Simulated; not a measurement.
**HfSi2: convergence and level of theory in optics**

Settings are changed, step by step, from a base run on HfSi2.

Main program and level: unnamed code; DFT, PBE, plane-wave PAW, default files, scalar-relativistic, independent-particle optical response without local fields.

Report form: the programs' logs are mostly left out.

### Step 1. The structure

It takes space group Cmcm (No. 63, orthorhombic). Conventional cell: a = 3.672 Å, b = 14.570 Å, c = 3.641 Å, α = 90.00°, β = 90.00°, γ = 90.00°. Nearest to Hf lie 10 Si at 2.67 to 3.02 Å. Nearest to Si lie 4 Si at 2.59 Å and 4 Hf at 2.78 to 2.79 Å. Nearest to Si lie 2 Si at 2.50 Å and 6 Hf at 2.67 to 3.02 Å. Farther neighbours are not listed.

### Step 2. Spectrum

The spectrum is a sum over vertical transitions between filled and empty bands at the fixed density, so many empty bands are needed.

File input.yaml:

```yaml
crystal:
  lattice:
    - [1.836, -7.285, 0.0]
    - [1.836, 7.285, 0.0]
    - [0.0, 0.0, 3.641]
  atoms:
    - { symbol: Hf, position: [0.106, 0.894, 0.25] }
    - { symbol: Hf, position: [0.894, 0.106, 0.75] }
    - { symbol: Si, position: [0.75, 0.25, 0.25] }
    - { symbol: Si, position: [0.25, 0.75, 0.75] }
    - { symbol: Si, position: [0.441, 0.559, 0.25] }
    - { symbol: Si, position: [0.559, 0.441, 0.75] }
kpoints:
  mp_grid: { grid: [6, 6, 6] }
scf:
  occupations: { method: fermi_dirac, width: 0.05 }
hamiltonian:
  xc: pbe
  pseudopotentials: { kind: paw }
output:
  optics:
    e_range: [0, 20]
    de: 0.05
    sigma: 0.15
    drude_damping: 0.1
    nscf_kmesh: { grid: [6, 6, 6] }
    bands: { spectra_wanted_up_to: 20 }
```

The run is started by

```bash
> dft run input.yaml --threads 4 --pin off --max-ram 8192MiB --backend cpu --events-out ev --progress --plain --runs-dir out
```

Wall time 6.7 min (4 threads of Arm Neoverse V1, shared host); peak memory 2 GiB; 24 min of CPU time.

This step gave:

```
main peak of the optical conductivity above 1 eV, first axis : 4.992 eV
Drude plasma energy, first axis                              : 4.216 eV
bands summed                                                 : 93
spectra valid up to                                          : 28.24 eV
program's estimate of the k-sum error in Im epsilon          : 0.07 %
electrons in the f-sum                                       : 38.45
```

The Im ε has structure finer than the step of the table below, so its rows give means over 1 eV, whole bins alone (the curve runs from 0.3 to 20 eV). Peaks (eV: height): E ∥ x 1.9: 29.4, 3.6: 22.3; E ∥ y 2.5: 34.2; E ∥ z 3.4: 26.1.

The Im ε by photon energy; means over each step:

```
photon energy (eV)  E ∥ x  E ∥ y  E ∥ z
                 1   43.7   30.0   28.9
                 2   25.1   28.8   23.7
                 3   19.4   28.5   23.3
                 4   19.6   17.1   23.2
                 5   15.8   14.6   15.9
                 6   10.0   9.72   9.85
                 7   6.11   7.48   6.09
                 8   3.76   4.29   3.46
                 9   2.50   2.33   2.16
                10   1.73   1.47   1.35
                11   1.09  0.932  0.971
                12  0.708  0.679  0.696
                13  0.595  0.481  0.554
                14  0.453  0.386  0.433
                15  0.381  0.373  0.382
                16  0.341  0.344  0.378
                17  0.268  0.268  0.301
                18  0.190  0.192  0.222
                19  0.158  0.164  0.193
```

### Step 3. Functional LDA

The cell stays as it is, so only the potential changes with the functional.

This step: DFT, LDA, plane-wave PAW, default files, scalar-relativistic, independent-particle optical response without local fields.

input.yaml, as its differences from that of step 2:

```diff
@@ -17,3 +17,3 @@
 hamiltonian:
-  xc: pbe
+  xc: lda
   pseudopotentials: { kind: paw }
```

The job ended after 6.5 min (4 threads; peak memory 2 GiB; 25 min of CPU time).

Numbers from this step:

| Property | Result |
| --- | --- |
| main peak of the optical conductivity above 1 eV, first axis | 4.936 eV |
| Drude plasma energy, first axis | 4.195 eV |
| spectra valid up to | 28.18 eV |
| program's estimate of the k-sum error in Im epsilon | 0.09 % |
| electrons in the f-sum | 38.37 |

The Im ε, E ∥ x has structure finer than the step of the table below, so its rows give means over 0.5 eV, whole bins alone (the curve runs from 0.3 to 20 eV). Peaks (eV: height): base run 1.90: 29.4, 3.60: 22.3; functional LDA 1.90: 29.4, 3.50: 22.6.

The runs together, line E ∥ x. Im ε, E ∥ x against photon energy; means over each step:

```
photon energy (eV)  base run  functional LDA
               1.0      41.3            40.8
               1.5      24.3            23.9
               2.0      27.2            27.3
               2.5      20.3            20.6
               3.0      18.5            19.2
               3.5      21.6            22.0
               4.0      19.5            19.6
               4.5      17.0            17.6
               5.0      16.6            16.8
               5.5      12.3            12.3
               6.0      9.95            10.1
               6.5      8.14            7.97
               7.0      5.99            5.85
               7.5      4.74            4.64
               8.0      3.72            3.53
               8.5      2.95            2.84
               9.0      2.49            2.41
               9.5      2.14            2.06
              10.0      1.69            1.64
              10.5      1.37            1.31
              11.0      1.07            1.06
              11.5     0.862           0.828
              12.0     0.696           0.660
              12.5     0.618           0.612
              13.0     0.604           0.606
              13.5     0.539           0.506
              14.0     0.445           0.444
              14.5     0.395           0.393
              15.0     0.376           0.383
              15.5     0.393           0.396
              16.0     0.332           0.328
              16.5     0.303           0.302
              17.0     0.272           0.262
              17.5     0.217           0.214
              18.0     0.190           0.188
              18.5     0.170           0.168
              19.0     0.158           0.156
              19.5     0.147           0.146
```

The conductivity's main peak above 1 eV goes from 4.99 to 4.94 eV and the Drude plasma energy along the first axis goes from 4.22 to 4.20 eV, at about the same cost.

### Step 4. Spin-orbit coupling

Spin-orbit coupling splits p, d and f bands, most on heavy atoms, and doubles the states to solve for.

This step: DFT, PBE, plane-wave PAW, default files, with spin-orbit coupling, independent-particle optical response without local fields.

input.yaml, as its differences from that of step 3:

```diff
@@ -17,4 +17,7 @@
 hamiltonian:
-  xc: lda
-  pseudopotentials: { kind: paw }
+  xc: pbe
+  pseudopotentials: { kind: paw_fr }
+magnetization:
+  noncollinear: true
+  spin_orbit: true
 output:
```

Wall time 18 min (4 threads); peak memory 5.3 GiB.

The run was cut off at the time limit after its SCF cycle had converged; no result of it is taken.

### Step 5. Results

```
main peak of the optical conductivity above 1 eV, first axis : 4.99 eV
Drude plasma energy, first axis                              : 4.22 eV
```

What this shows: The Drude plasma energy along the first axis changes by under 1 % in “functional LDA”. Along x the bare Drude plasma energy is 4.2 eV; Re ε first rises through zero at 1.33 eV, far lower, because interband transitions screen the carriers. Im ε is 25 there, so the loss peak at that energy is weak. In the base run ε includes the program's bounded estimate of what the bands above those summed add. The carriers' damping of 0.1 eV is typed, not computed; at 0.8 eV the carriers give 6 % of Im ε along the first axis; the rest comes from the sum over bands, which at low energy also holds close bands and the noise of the mesh. Spin-orbit coupling is left out of the base run although heavy atoms are present. The Fermi-Dirac width of 0.05 eV acts as an electron temperature of 580 K in the carriers' term. Besides steps told in other documents, this task had 1 step that ran out of time; those not told in a step above aren't shown.

[Logs are printed without paths, hosts, clocks, repeated set-up lines and the standing remarks that a program may print on its own settings, such as how far it seeks lower states.]

[Hosts, paths, dates, database ids (printed as entryN), source tags and the programs' standing remarks are cut or masked in the printed files.]
